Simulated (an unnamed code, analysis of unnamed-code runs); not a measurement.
# C_i (7-fold void) in MgB2C2 (Pnnm), charge −1

One charge state (−1) of a self-interstitial in MgB2C2 (Pnnm), run in a cell of 60 host atoms with 1 C put in.

Method: plane-wave PAW DFT, PBEsol; relaxation and single points of a defect supercell at fixed charge in a uniform background, in the unnamed code.

## (1) The structure

The cell holds 61 atoms: 12 Mg, 24 B and 25 C. Its edges and angles: a = 8.528 Å, b = 8.528 Å, c = 8.298 Å, α = 90.0°, β = 90.0°, γ = 65.6°. It derives from MgB2C2 (space group Pnnm). Nearest the centre at fractional (0.770, 0.185, 0.168): C61 at 0.00 Å, C15 at 2.12 Å, B32 at 2.12 Å, C13 at 2.12 Å, B6 at 2.12 Å, B12 at 2.13 Å, C38 at 2.25 Å, C18 at 2.26 Å. The cell carries charge −1.

Coordinates:

```xyz
61
Lattice="4.6171 7.1705 0.0000 -4.6171 7.1705 0.0000 0.0000 0.0000 8.2978" Properties=species:S:1:pos:R:3 pbc="T T T"
Mg   -2.3086    3.5853    1.3830
Mg    2.3086    3.5853    1.3830
Mg    0.0000    0.0000    0.0000
Mg    0.0000    7.1705    0.0000
B    -0.5350    5.2316    1.3830
B    -0.5350   12.4022    1.3830
B     0.5350    1.9389    1.3830
B     0.5350    9.1095    1.3830
B    -1.7736    8.8169    0.0000
B     2.8435    8.8169    0.0000
B    -2.8435    5.5242    0.0000
B     1.7736    5.5242    0.0000
C    -0.9958    1.5834    1.3830
C    -0.9958    8.7539    1.3830
C     0.9958    5.5872    1.3830
C     0.9958   12.7577    1.3830
C    -1.3127    5.1686    0.0000
C     3.3044    5.1686    0.0000
C    -3.3044    9.1724    0.0000
C     1.3127    9.1724    0.0000
Mg   -2.3086    3.5853    4.1489
Mg    2.3086    3.5853    4.1489
Mg    0.0000    0.0000    2.7659
Mg    0.0000    7.1705    2.7659
B    -0.5350    5.2316    4.1489
B    -0.5350   12.4022    4.1489
B     0.5350    1.9389    4.1489
B     0.5350    9.1095    4.1489
B    -1.7736    8.8169    2.7659
B     2.8435    8.8169    2.7659
B    -2.8435    5.5242    2.7659
B     1.7736    5.5242    2.7659
C    -0.9958    1.5834    4.1489
C    -0.9958    8.7539    4.1489
C     0.9958    5.5872    4.1489
C     0.9958   12.7577    4.1489
C    -1.3127    5.1686    2.7659
C     3.3044    5.1686    2.7659
C    -3.3044    9.1724    2.7659
C     1.3127    9.1724    2.7659
Mg   -2.3086    3.5853    6.9148
Mg    2.3086    3.5853    6.9148
Mg    0.0000    0.0000    5.5318
Mg    0.0000    7.1705    5.5318
B    -0.5350    5.2316    6.9148
B    -0.5350   12.4022    6.9148
B     0.5350    1.9389    6.9148
B     0.5350    9.1095    6.9148
B    -1.7736    8.8169    5.5318
B     2.8435    8.8169    5.5318
B    -2.8435    5.5242    5.5318
B     1.7736    5.5242    5.5318
C    -0.9958    1.5834    6.9148
C    -0.9958    8.7539    6.9148
C     0.9958    5.5872    6.9148
C     0.9958   12.7577    6.9148
C    -1.3127    5.1686    5.5318
C     3.3044    5.1686    5.5318
C    -3.3044    9.1724    5.5318
C     1.3127    9.1724    5.5318
C     2.7017    6.8437    1.3918
```

Screening for the image-charge correction: ε∞ = (10.49, 6.47, 9.36), ε0 = (15.97, 10.30, 13.23), from a response run on this crystal (DFPT, PBEsol) at that run's own cell.

The cell's shortest repeat is 8.3 Å.

The run is spin-polarised, with the moment locked to 1 μB.

## (2) Relaxation, PBEsol

Random displacements of about 0.05 Å break the site symmetry at the start, so that the relaxation can reach a distorted minimum if there is one. Forces are taken at the zone centre alone. The cell holds 1 electron more than the neutral one, with a uniform background that keeps it neutral on the whole. The electron count is odd, so at least one spin is unpaired; this run locks the moment at 1 μB.

File qm1_M1.relax_smeared/input.yaml:

```yaml
crystal:
  lattice:
    - [4.61713647, 7.17054466, 0.0]
    - [-4.61713647, 7.17054466, 0.0]
    - [0.0, 0.0, 2.76592291]
  atoms:
    - { symbol: Mg, position: [0.0, 0.5, 0.5] }
    - { symbol: Mg, position: [0.5, 0.0, 0.5] }
    - { symbol: Mg, position: [0.0, 0.0, 0.0] }
    - { symbol: Mg, position: [0.5, 0.5, 0.0] }
    - { symbol: B, position: [0.30686821, 0.42273103, 0.5] }
    - { symbol: B, position: [0.80686821, 0.92273103, 0.5] }
    - { symbol: B, position: [0.19313179, 0.07726897, 0.5] }
    - { symbol: B, position: [0.69313179, 0.57726897, 0.5] }
    - { symbol: B, position: [0.42273103, 0.80686821, 0.0] }
    - { symbol: B, position: [0.92273103, 0.30686821, 0.0] }
    - { symbol: B, position: [0.07726897, 0.69313179, 0.0] }
    - { symbol: B, position: [0.57726897, 0.19313179, 0.0] }
    - { symbol: C, position: [0.002565, 0.21825059, 0.5] }
    - { symbol: C, position: [0.502565, 0.71825059, 0.5] }
    - { symbol: C, position: [0.497435, 0.28174941, 0.5] }
    - { symbol: C, position: [0.997435, 0.78174941, 0.5] }
    - { symbol: C, position: [0.21825059, 0.502565, 0.0] }
    - { symbol: C, position: [0.71825059, 0.002565, 0.0] }
    - { symbol: C, position: [0.28174941, 0.997435, 0.0] }
    - { symbol: C, position: [0.78174941, 0.497435, 0.0] }
  supercell: [1, 1, 3]
  defects:
    - { interstitial: { symbol: C, position: [0.769781, 0.184633, 0.167734] } }
total_charge: -1
basis:
  ecutwfc: 420
  xc_grid: 2
hamiltonian:
  xc: pbesol
  pseudopotentials: { kind: paw, paw: { folder: soft_1 }, xc_functional: pbe }
kpoints:
  mp_grid: { grid: [1, 1, 1] }
magnetization:
  spin_polarized: true
  initial_magnetization: 1
  spin_locking: { lock_magnetization: hard }
scf:
  occupations: { method: fermi_dirac, width: 0.01 }
  max_iter: 100
output:
  forces: true
  charged_corrections:
    epsilon: [10.49, 6.47, 9.36]
    static_epsilon: [15.97, 10.3, 13.23]
relax:
  f_tol: 0.01
  max_steps: 80
  random_displacement: { amplitude: 0.05, seed: 3538 }
checkpoint:
  write: "../qm1_M1.relax_smeared.run"
  compress: false
  write_wavefunctions: true
  write_every: 100000
```

Started as:

```console
$ dft run input.yaml --threads 4 --pin off --max-ram 7536MiB --backend cpu --events-out ev --progress --plain --runs-dir out
```

Numbers of over 12 decimals in the logs are rounded to 6 here.

Log:

```text
[... repeated set-up lines and file paths are left out, and long positions are rounded to six places ...]
Engine: dft, aarch64-unknown-linux-gnu
Pseudopotentials: kind: paw
Pseudopotential: Mg, paw, valence charge 10, recommended cutoff 420 eV (normal), soft_1/Mg.paw
Pseudopotential: B, paw, valence charge 3, recommended cutoff 420 eV (normal), soft_1/B.paw
Pseudopotential: C, paw, valence charge 4, recommended cutoff 420 eV (normal), soft_1/C.paw
Functional definition: PBEsol
  exchange = pbesol_x
  correlation = pbesol_c
Crystal: 61 atoms, lattice volume = 549.435 Å³
Basis set: ecut = 420 eV, 10723 PW (Γ), exchange–correlation on 120×120×120 points (8 copies of the dense FFT grid, shifted against one another)
Bands: 208, of which v1, the nominal top of the filled ones, is band 147 counted from 1 (146 counted from 0)
Symmetry: 1 space group operations
k-points: 1
Non-local potential: Mg, projectors of the file, l = 0: 3, l = 1: 2, l = 2: 1
Non-local potential: B, projectors of the file, l = 0: 2, l = 1: 2, l = 2: 1
Non-local potential: C, projectors of the file, l = 0: 2, l = 1: 2, l = 2: 1
PAW form: soft (Blöchl's): semilocal exchange-correlation on the pseudo side does not see the compensation charge
PAW frozen core: Mg, regenerated for the run's functional, and the local potential with it (the file was generated under x = pbe(κ = 0.804, μ = 0.219515), c = pbe(β = 0.066725))
PAW frozen core: B, regenerated for the run's functional, and the local potential with it (the file was generated under x = pbe(κ = 0.804, μ = 0.219515), c = pbe(β = 0.066725))
PAW frozen core: C, regenerated for the run's functional, and the local potential with it (the file was generated under x = pbe(κ = 0.804, μ = 0.219515), c = pbe(β = 0.066725))
PAW one-centre angular grid: Mg, 110 points (default); XC on 64 Gauss nodes
PAW one-centre angular grid: B, 110 points (default); XC on 64 Gauss nodes
PAW one-centre angular grid: C, 110 points (default); XC on 64 Gauss nodes
Initial density: superposition of atomic densities (chi_scale 0.1, normalization cell, long waves kept (reshape's long-wave potential 0.10 eV rms))
Starting moments: Σ|m| = 1 μB on 61 of 61 sites
Initial wavefunctions: pseudopotential atomic-orbital guess
Functional: x = pbesol(κ = 0.804, μ = 0.123457), c = pbesol(β = 0.046)
SCF iter   1: F=—  HF=-32794.687423 eV  |F-HF|=—  |Δ(HF+E_count)|=         —  Δρ=5.44e-2 (↑5.29e-2 ↓5.44e-2)  dr2=8.25e1  dr2_m=3.56e-2  M=1.000 μB ∫|m|=1.006 μB  β_m=0.30  ethr=3.10e-3  ⟨swp⟩=6.0  Hψ=1760  notcnv=0  defer=42
preconditioner: auto → Resta (q_TF=auto, 2.457 Å⁻¹)  ε∞=3.9  [insulator: Δε(μ)=0.204 eV  Ē_g=12.994 eV  σ=0.010 eV  W_gap=1.00  n_scr=148 (ndim 8)  ℏωp=22.2 eV  f_vac=0.000  D(μ)=0.01/eV (n_scr^D=0)  ε∞_Penn≈3.9]
spin=Collinear: Resta preconditioning applied to the charge; magnetization (m = ρ↑ − ρ↓) channel mixes plain (no charge-response kernel on spin).
SCF iter   2: F=—  HF=-32778.747776 eV  |F-HF|=—  |Δ(HF+E_count)|=    1.59e1  Δρ=3.49e-2 (↑3.43e-2 ↓3.49e-2)  dr2=3.16e1  dr2_m=3.71e-2  M=1.000 μB ∫|m|=1.015 μB  β_m=0.52  ethr=3.10e-3  ⟨swp⟩=3.0  Hψ=678  notcnv=0  defer=110
SCF iter   3: F=—  HF=-32768.418031 eV  |F-HF|=—  |Δ(HF+E_count)|=    1.03e1  Δρ=9.78e-3 (↑9.62e-3 ↓9.78e-3)  dr2=3.17e0  dr2_m=2.07e-3  M=1.000 μB ∫|m|=1.073 μB  β_m=0.55  ethr=3.10e-3  ⟨swp⟩=3.0  Hψ=700  notcnv=0  defer=110
SCF iter   4: F=—  HF=-32767.716385 eV  |F-HF|=—  |Δ(HF+E_count)|=   7.02e-1  Δρ=3.97e-3 (↑3.97e-3 ↓3.30e-3)  dr2=4.86e-1  dr2_m=2.88e-3  M=1.000 μB ∫|m|=1.107 μB  β_m=0.58  ethr=1.08e-3  ⟨swp⟩=4.0  Hψ=484  notcnv=0  defer=110
SCF iter   5: F=—  HF=-32767.646648 eV  |F-HF|=—  |Δ(HF+E_count)|=   6.97e-2  Δρ=1.20e-3 (↑1.16e-3 ↓1.20e-3)  dr2=3.80e-2  dr2_m=1.80e-4  M=1.000 μB ∫|m|=1.122 μB  β_m=0.79  ethr=1.66e-4  ⟨swp⟩=3.0  Hψ=580  notcnv=0  defer=110
SCF iter   6: F=—  HF=-32767.650450 eV  |F-HF|=—  |Δ(HF+E_count)|=   3.80e-3  Δρ=4.04e-4 (↑4.04e-4 ↓3.76e-4)  dr2=5.70e-3  dr2_m=3.26e-5  M=1.000 μB ∫|m|=1.135 μB  β_m=0.74  ethr=1.30e-5  ⟨swp⟩=3.0  Hψ=519  notcnv=0  defer=110
SCF iter   7: F=—  HF=-32767.650250 eV  |F-HF|=—  |Δ(HF+E_count)|=   2.00e-4  Δρ=1.41e-4 (↑1.41e-4 ↓1.33e-4)  dr2=4.40e-4  dr2_m=3.66e-6  M=1.000 μB ∫|m|=1.136 μB  β_m=0.87  ethr=1.95e-6  ⟨swp⟩=2.0  Hψ=492  notcnv=0  defer=110
SCF iter   8: F=—  HF=-32767.650571 eV  |F-HF|=—  |Δ(HF+E_count)|=   3.21e-4  Δρ=4.88e-5 (↑4.88e-5 ↓4.71e-5)  dr2=7.72e-5  dr2_m=5.53e-7  M=1.000 μB ∫|m|=1.136 μB  β_m=0.86  ethr=1.50e-7  ⟨swp⟩=2.0  Hψ=565  notcnv=0  defer=110
SCF iter   9: F=—  HF=-32767.650576 eV  |F-HF|=—  |Δ(HF+E_count)|=   4.26e-6  Δρ=1.52e-5 (↑1.52e-5 ↓1.34e-5)  dr2=7.03e-6  dr2_m=6.03e-8  M=1.000 μB ∫|m|=1.136 μB  β_m=0.82  ethr=2.63e-8  ⟨swp⟩=2.0  Hψ=491  notcnv=0  defer=110
SCF iter  10: F=—  HF=-32767.650575 eV  |F-HF|=—  |Δ(HF+E_count)|=   2.17e-7  Δρ=5.10e-6 (↑4.57e-6 ↓5.10e-6)  dr2=6.44e-7  dr2_m=7.52e-9  M=1.000 μB ∫|m|=1.136 μB  β_m=0.83  ethr=8.53e-10  ⟨swp⟩=4.0  Hψ=992  notcnv=0
SCF iter  11: F=-32767.650576 eV  HF=-32767.650576 eV  |F-HF|=1.10e-9  |Δ(HF+E_count)|=   7.76e-8  Δρ=1.55e-6 (↑1.55e-6 ↓1.36e-6)  dr2=4.98e-8  dr2_m=9.94e-10  M=1.000 μB ∫|m|=1.136 μB  ethr=2.20e-10  ⟨swp⟩=3.0  Hψ=804  notcnv=0
SCF 1 converged in 11 iterations: F = -32767.650576 eV  dr2 = 4.98e-8
  greatest PAW one-centre occupation: 1.000 electrons in one spin orbital (limit 2), on the Mg atom at site 3 (counted from 0), in its partial waves of l = 0
relax step   1: F+E_penalty+E_count = -32767.65057552 eV  Δ(F+E_penalty+E_count) = +0.000e0 eV  max|allowed force component| = 2.481e0 eV/Å  Δτ_max = 0.0000 Å  (11 SCF iters, dr2 threshold 2.50e-6 eV, accepted)
[... the SCF cycles and remarks between the steps are left out from here to the last step ...]
relax step   2: F+E_penalty+E_count = -32769.63673433 eV  Δ(F+E_penalty+E_count) = -1.986e0 eV  max|allowed force component| = 1.192e0 eV/Å  Δτ_max = 0.1482 Å  (7 SCF iters, dr2 threshold 1.00e-4 eV, accepted)
relax step   3: F+E_penalty+E_count = -32770.33153862 eV  Δ(F+E_penalty+E_count) = -6.948e-1 eV  max|allowed force component| = 1.541e0 eV/Å  Δτ_max = 0.2000 Å  (7 SCF iters, dr2 threshold 8.88e-5 eV, accepted)
relax step   4: F+E_penalty+E_count = -32770.81327509 eV  Δ(F+E_penalty+E_count) = -4.817e-1 eV  max|allowed force component| = 1.979e0 eV/Å  Δτ_max = 0.1951 Å  (7 SCF iters, dr2 threshold 1.00e-4 eV, accepted)
relax step   5: F+E_penalty+E_count = -32771.28772274 eV  Δ(F+E_penalty+E_count) = -4.744e-1 eV  max|allowed force component| = 1.411e0 eV/Å  Δτ_max = 0.1954 Å  (6 SCF iters, dr2 threshold 1.00e-4 eV, accepted)
relax step   6: F+E_penalty+E_count = -32771.68599871 eV  Δ(F+E_penalty+E_count) = -3.983e-1 eV  max|allowed force component| = 1.746e0 eV/Å  Δτ_max = 0.1933 Å  (7 SCF iters, dr2 threshold 1.00e-4 eV, accepted)
relax step   7: F+E_penalty+E_count = -32772.00565113 eV  Δ(F+E_penalty+E_count) = -3.197e-1 eV  max|allowed force component| = 6.085e-1 eV/Å  Δτ_max = 0.2000 Å  (7 SCF iters, dr2 threshold 1.00e-4 eV, accepted)
relax step   8: F+E_penalty+E_count = -32772.10685629 eV  Δ(F+E_penalty+E_count) = -1.012e-1 eV  max|allowed force component| = 3.863e-1 eV/Å  Δτ_max = 0.1626 Å  (7 SCF iters, dr2 threshold 4.50e-5 eV, accepted)
relax step   9: F+E_penalty+E_count = -32772.05333384 eV  Δ(F+E_penalty+E_count) = +5.352e-2 eV  max|allowed force component| = 2.895e-1 eV/Å  Δτ_max = 0.0918 Å  (6 SCF iters, dr2 threshold 1.81e-5 eV, rejected (line search))
relax step  10: F+E_penalty+E_count = -32772.13827540 eV  Δ(F+E_penalty+E_count) = -3.142e-2 eV  max|allowed force component| = 1.860e-1 eV/Å  Δτ_max = 0.0452 Å  (8 SCF iters, accepted)
relax step  11: F+E_penalty+E_count = -32772.15036310 eV  Δ(F+E_penalty+E_count) = -1.209e-2 eV  max|allowed force component| = 8.361e-2 eV/Å  Δτ_max = 0.0440 Å  (6 SCF iters, dr2 threshold 8.02e-6 eV, accepted)
relax step  12: F+E_penalty+E_count = -32772.15193817 eV  Δ(F+E_penalty+E_count) = -1.575e-3 eV  max|allowed force component| = 2.716e-2 eV/Å  Δτ_max = 0.0105 Å  (6 SCF iters, dr2 threshold 1.41e-6 eV, accepted)
relax step  13: F+E_penalty+E_count = -32772.15266951 eV  Δ(F+E_penalty+E_count) = -7.313e-4 eV  max|allowed force component| = 3.604e-2 eV/Å  Δτ_max = 0.0059 Å  (6 SCF iters, accepted)
relax step  14: F+E_penalty+E_count = -32772.15280759 eV  Δ(F+E_penalty+E_count) = -1.381e-4 eV  max|allowed force component| = 5.429e-3 eV/Å  Δτ_max = 0.0038 Å  (6 SCF iters, dr2 threshold 1.37e-7 eV, accepted)
iter 1 solved again at ethr=1.00e-12 eV; its pass at ethr=3.10e-3 eV (dr2=2.24e-9 eV) is discarded
SCF iter   1: F=—  HF=-32772.152808 eV  |F-HF|=—  |Δ(HF+E_count)|=         —  Δρ=3.42e-7 (↑3.42e-7 ↓3.05e-7)  dr2=2.22e-9  dr2_m=4.89e-11  M=1.000 μB ∫|m|=1.131 μB  β_m=0.30  ethr=1.00e-12  ⟨swp⟩=2.0  Hψ=1397  notcnv=0  defer=106
SCF iter   2: F=-32772.152808 eV  HF=-32772.152808 eV  |F-HF|=2.04e-10  |Δ(HF+E_count)|=  1.60e-10  Δρ=2.55e-7 (↑2.55e-7 ↓2.36e-7)  dr2=1.22e-9  dr2_m=3.74e-11  M=1.000 μB ∫|m|=1.131 μB  ethr=1.00e-12  ⟨swp⟩=1.5  Hψ=522  notcnv=0
SCF 15 converged in 2 iterations: F = -32772.152808 eV  dr2 = 1.22e-9
relax step  15: F+E_penalty+E_count = -32772.15280759 eV  Δ(F+E_penalty+E_count) = -3.129e-10 eV  max|allowed force component| = 5.424e-3 eV/Å  Δτ_max = 0.0000 Å  (2 SCF iters, accepted)
NSCF: frozen V_eff on 1 k-points
the band table was solved once a step of the walk had ended and its energy, with any forces and stress, was formed, with the checks that follow a solve (1759 applications of the Hamiltonian). They found nothing against the state; [...]
SCF converged after 2 iterations
Magnetization: 1.0000 μB (147.0000 up, 146.0000 down)
Absolute magnetization: 1.1300 μB (∫|ρ↑−ρ↓|, with the PAW one-centre terms)
Spin contamination: 0.0027 ħ² per cell (⟨S²⟩ above its minimum at these occupations)
Per-site moments (μB) at R_I (Å): [(0.00720379, 0.864915), (0.000648142, 0.930583), (0.00598485, 0.882939), [... 58 left out ...]
Free energy (F): -32772.152808 eV
Harris-Foulkes:  -32772.152808 eV  (|F-HF|=2.04e-10)
Internal energy: -32772.152808 eV  (E = F + TS)
E sigma→0 (E₀):  -32772.152808 eV
Fermi energy:    8.586276 (↑ 9.074484, ↓ 8.516008) eV
--- Per-component energies (eV) ---
  E_band       = -3604.718412
  E_kinetic    = 4270.438859
  E_local      = -23464.022699  (includes V_loc(G=0)·N_el)
  E_nonlocal   = 3120.727476
  E_hartree    = 8016.199986
  E_xc         = -2296.923113
  E_vxc        = -2818.838738  (∫ρ·V_xc dr)
  E_paw        = -7671.288326  (= ΣΔE_a)
  E_vpaw       = -745.421557  (= ΣTr[D̂ρ^β])
  E_aug_tail   = -0.001006  (compensation charges beyond the density's cutoff)
  E_ewald      = -14748.870907
  E_core_change = 1.586922  (= ΣΔE_core)
  E_smearing   = -0.000000  (= −TS)
  E_closure    = -0.000000  (closes the sum)
  E_deformation_potential = -16.804621  (in the stress; not in F)
  Σ components = -32772.152808   (vs F -32772.152808, Δ=0.00e0)
--- Forces (eV/Å), atoms counted from 1 ---
  atom   1  Mg    -0.00063986    -0.00151250     0.00013363
  atom   2  Mg    -0.00062164    -0.00029650    -0.00010258
  atom   3  Mg    -0.00034002    -0.00196426    -0.00037630
  [... 2 atoms left out ...]
  atom   6  B      0.00195167    -0.00069953    -0.00011667
  [... 5 atoms left out ...]
  atom  12  B      0.00086274    -0.00040258    -0.00096374
  atom  13  C      0.00535038     0.00081586    -0.00097751
  [... 1 atom left out ...]
  atom  15  C      0.00011956     0.00002643    -0.00017391
  [... 2 atoms left out ...]
  atom  18  C     -0.00044676     0.00161494     0.00159121
  [... 4 atoms left out ...]
  atom  23  Mg    -0.00004141    -0.00223003     0.00050082
  [... 8 atoms left out ...]
  atom  32  B      0.00078963    -0.00049312     0.00104545
  [... 5 atoms left out ...]
  atom  38  C     -0.00047016     0.00158392    -0.00176220
  [... 22 atoms left out ...]
  atom  61  C     -0.00002016    -0.00010737     0.00036657
  max |Σ_I F_I| component: 3.93e-5 eV/Å
--- Charged-cell corrections in eV (Makov–Payne, q = -1.000 e, ε = [15.970, 10.300, 13.230]) ---
  F (periodic)     = -32772.152808  (uncorrected; the corrections below are reported, never added to it)
  E_corr1          = +0.193788  (monopole, q²α_M/2ε̄L, of the cell on which ε is isotropic)
  F Makov-Payne    = -32771.959020  (F + E_corr1; no measured alignment; for a localised charge, not one spread in a band: unchecked)
  no potential alignment in this run, which stands beside a crystal: run the host's input off dft write-host-input, and read the two finished runs by dft place-levels (neither reads a slab, a wire or a sheet, whose cell leaves a vacuum)
--- Band table (eV) ---
  k-point 0 ↑: bands = ["-66.7282", "-66.7253", "-66.6989", "-66.6782", [... 200 left out ...] "17.0825", "17.1392", "17.1831", "17.4413"]
  k-point 0 ↓: bands = ["-66.7274", "-66.7245", "-66.6981", "-66.6781", [... 200 left out ...] "17.1024", "17.1577", "17.1986", "17.4515"]
--- Relaxed structure (15 steps of the walk, 14 accepted, 0 SCFs on fresh bases) ---
  F+E_penalty+E_count = -32772.15280759 eV   max|allowed force component| = 5.424e-3 eV/Å
  atoms:
    - { symbol: Mg, position: [-0.013216, 0.526732, 0.166385] }
    - { symbol: Mg, position: [0.505687, -0.015669, 0.166383] }
    - { symbol: Mg, position: [-0.008936, -0.000271, -0.002400] }
    [... 2 atoms left out ...]
    - { symbol: B, position: [0.801756, 0.917410, 0.166383] }
    [... 5 atoms left out ...]
    - { symbol: B, position: [0.571910, 0.186637, -0.000182] }
    - { symbol: C, position: [0.046561, 0.262238, 0.166390] }
    [... 1 atom left out ...]
    - { symbol: C, position: [0.493890, 0.274978, 0.166382] }
    [... 2 atoms left out ...]
    - { symbol: C, position: [0.711222, -0.008873, -0.001008] }
    [... 4 atoms left out ...]
    - { symbol: Mg, position: [-0.008943, -0.000258, 0.335160] }
    [... 8 atoms left out ...]
    - { symbol: B, position: [0.571910, 0.186636, 0.332945] }
    [... 5 atoms left out ...]
    - { symbol: C, position: [0.711224, -0.008873, 0.333773] }
    [... 22 atoms left out ...]
    - { symbol: C, position: [0.897857, 0.208080, 0.166375] }
```

Wall time 74 s (4 threads of Arm Neoverse V2, shared host); peak memory 0.97 GiB; 4.7 min of CPU time.

Step by step:

| step | energy less that of the first step (eV) | largest force component (eV/Å) |
| --- | --- | --- |
| 1 | 0.0000 | 2.4807 |
| 2 | -1.9862 | 1.1919 |
| 3 | -2.6810 | 1.5414 |
| 4 | -3.1627 | 1.9794 |
| 5 | -3.6371 | 1.4108 |
| 6 | -4.0354 | 1.7458 |
| 7 | -4.3551 | 0.6085 |
| 8 | -4.4563 | 0.3863 |
| 9 | -4.4028 | 0.2895 |
| 10 | -4.4877 | 0.1860 |
| 11 | -4.4998 | 0.0836 |
| 12 | -4.5014 | 0.0272 |
| 13 | -4.5021 | 0.0360 |
| 14 | -4.5022 | 0.0054 |
| 15 | -4.5022 | 0.0054 |

Relaxation step 9 was tried and not accepted.

The atoms that moved most (Å, from the sites as typed, ahead of the random displacement, the mean shift of all atoms taken out):

| atom | dx | dy | dz | length |
| --- | --- | --- | --- | --- |
| C61 | 0.483 | 1.084 | -0.009 | 1.187 |
| C13 | 0.000 | 0.629 | 0.000 | 0.629 |
| Mg1 | -0.184 | 0.095 | 0.000 | 0.207 |
| C38 | 0.021 | -0.135 | 0.006 | 0.136 |
| C18 | 0.021 | -0.135 | -0.006 | 0.136 |
| Mg2 | 0.099 | -0.074 | 0.000 | 0.123 |
| B7 | 0.026 | 0.119 | 0.000 | 0.122 |
| B29 | -0.022 | -0.096 | 0.007 | 0.099 |

The largest force component ends at 0.0054 eV/Å, within the tolerance of 0.01 eV/Å. The energy fell by 4.50 eV, counted from the randomly displaced start.

Neighbours of C61 at the end:

| atom | distance (Å) |
| --- | --- |
| C13 | 1.519 |
| B10 | 1.627 |
| B30 | 1.628 |
| Mg23 | 2.140 |
| Mg3 | 2.140 |
| B7 | 2.379 |
| C20 | 2.717 |
| C40 | 2.717 |

Among the atoms that came to bonding distance: B10–C61 1.63 Å (from 2.42); C13–C61 1.52 Å (from 2.12); B30–C61 1.63 Å (from 2.41).

(Part 1 of 2 ends here.)

[Logs are printed without paths, hosts, clocks, repeated set-up lines and the standing remarks that a program may print on its own settings, such as how far it seeks lower states.]

[Hosts, paths, dates, database ids (printed as entryN), source tags and the programs' standing remarks are cut or masked in the printed files.]

[A defect's name tells the site on which it was built; relaxed atoms can leave that site.]

[For some hosts the program warned that the k-mesh of the response run may be too coarse for force constants and the static dielectric constant; such warnings are not shown here.]
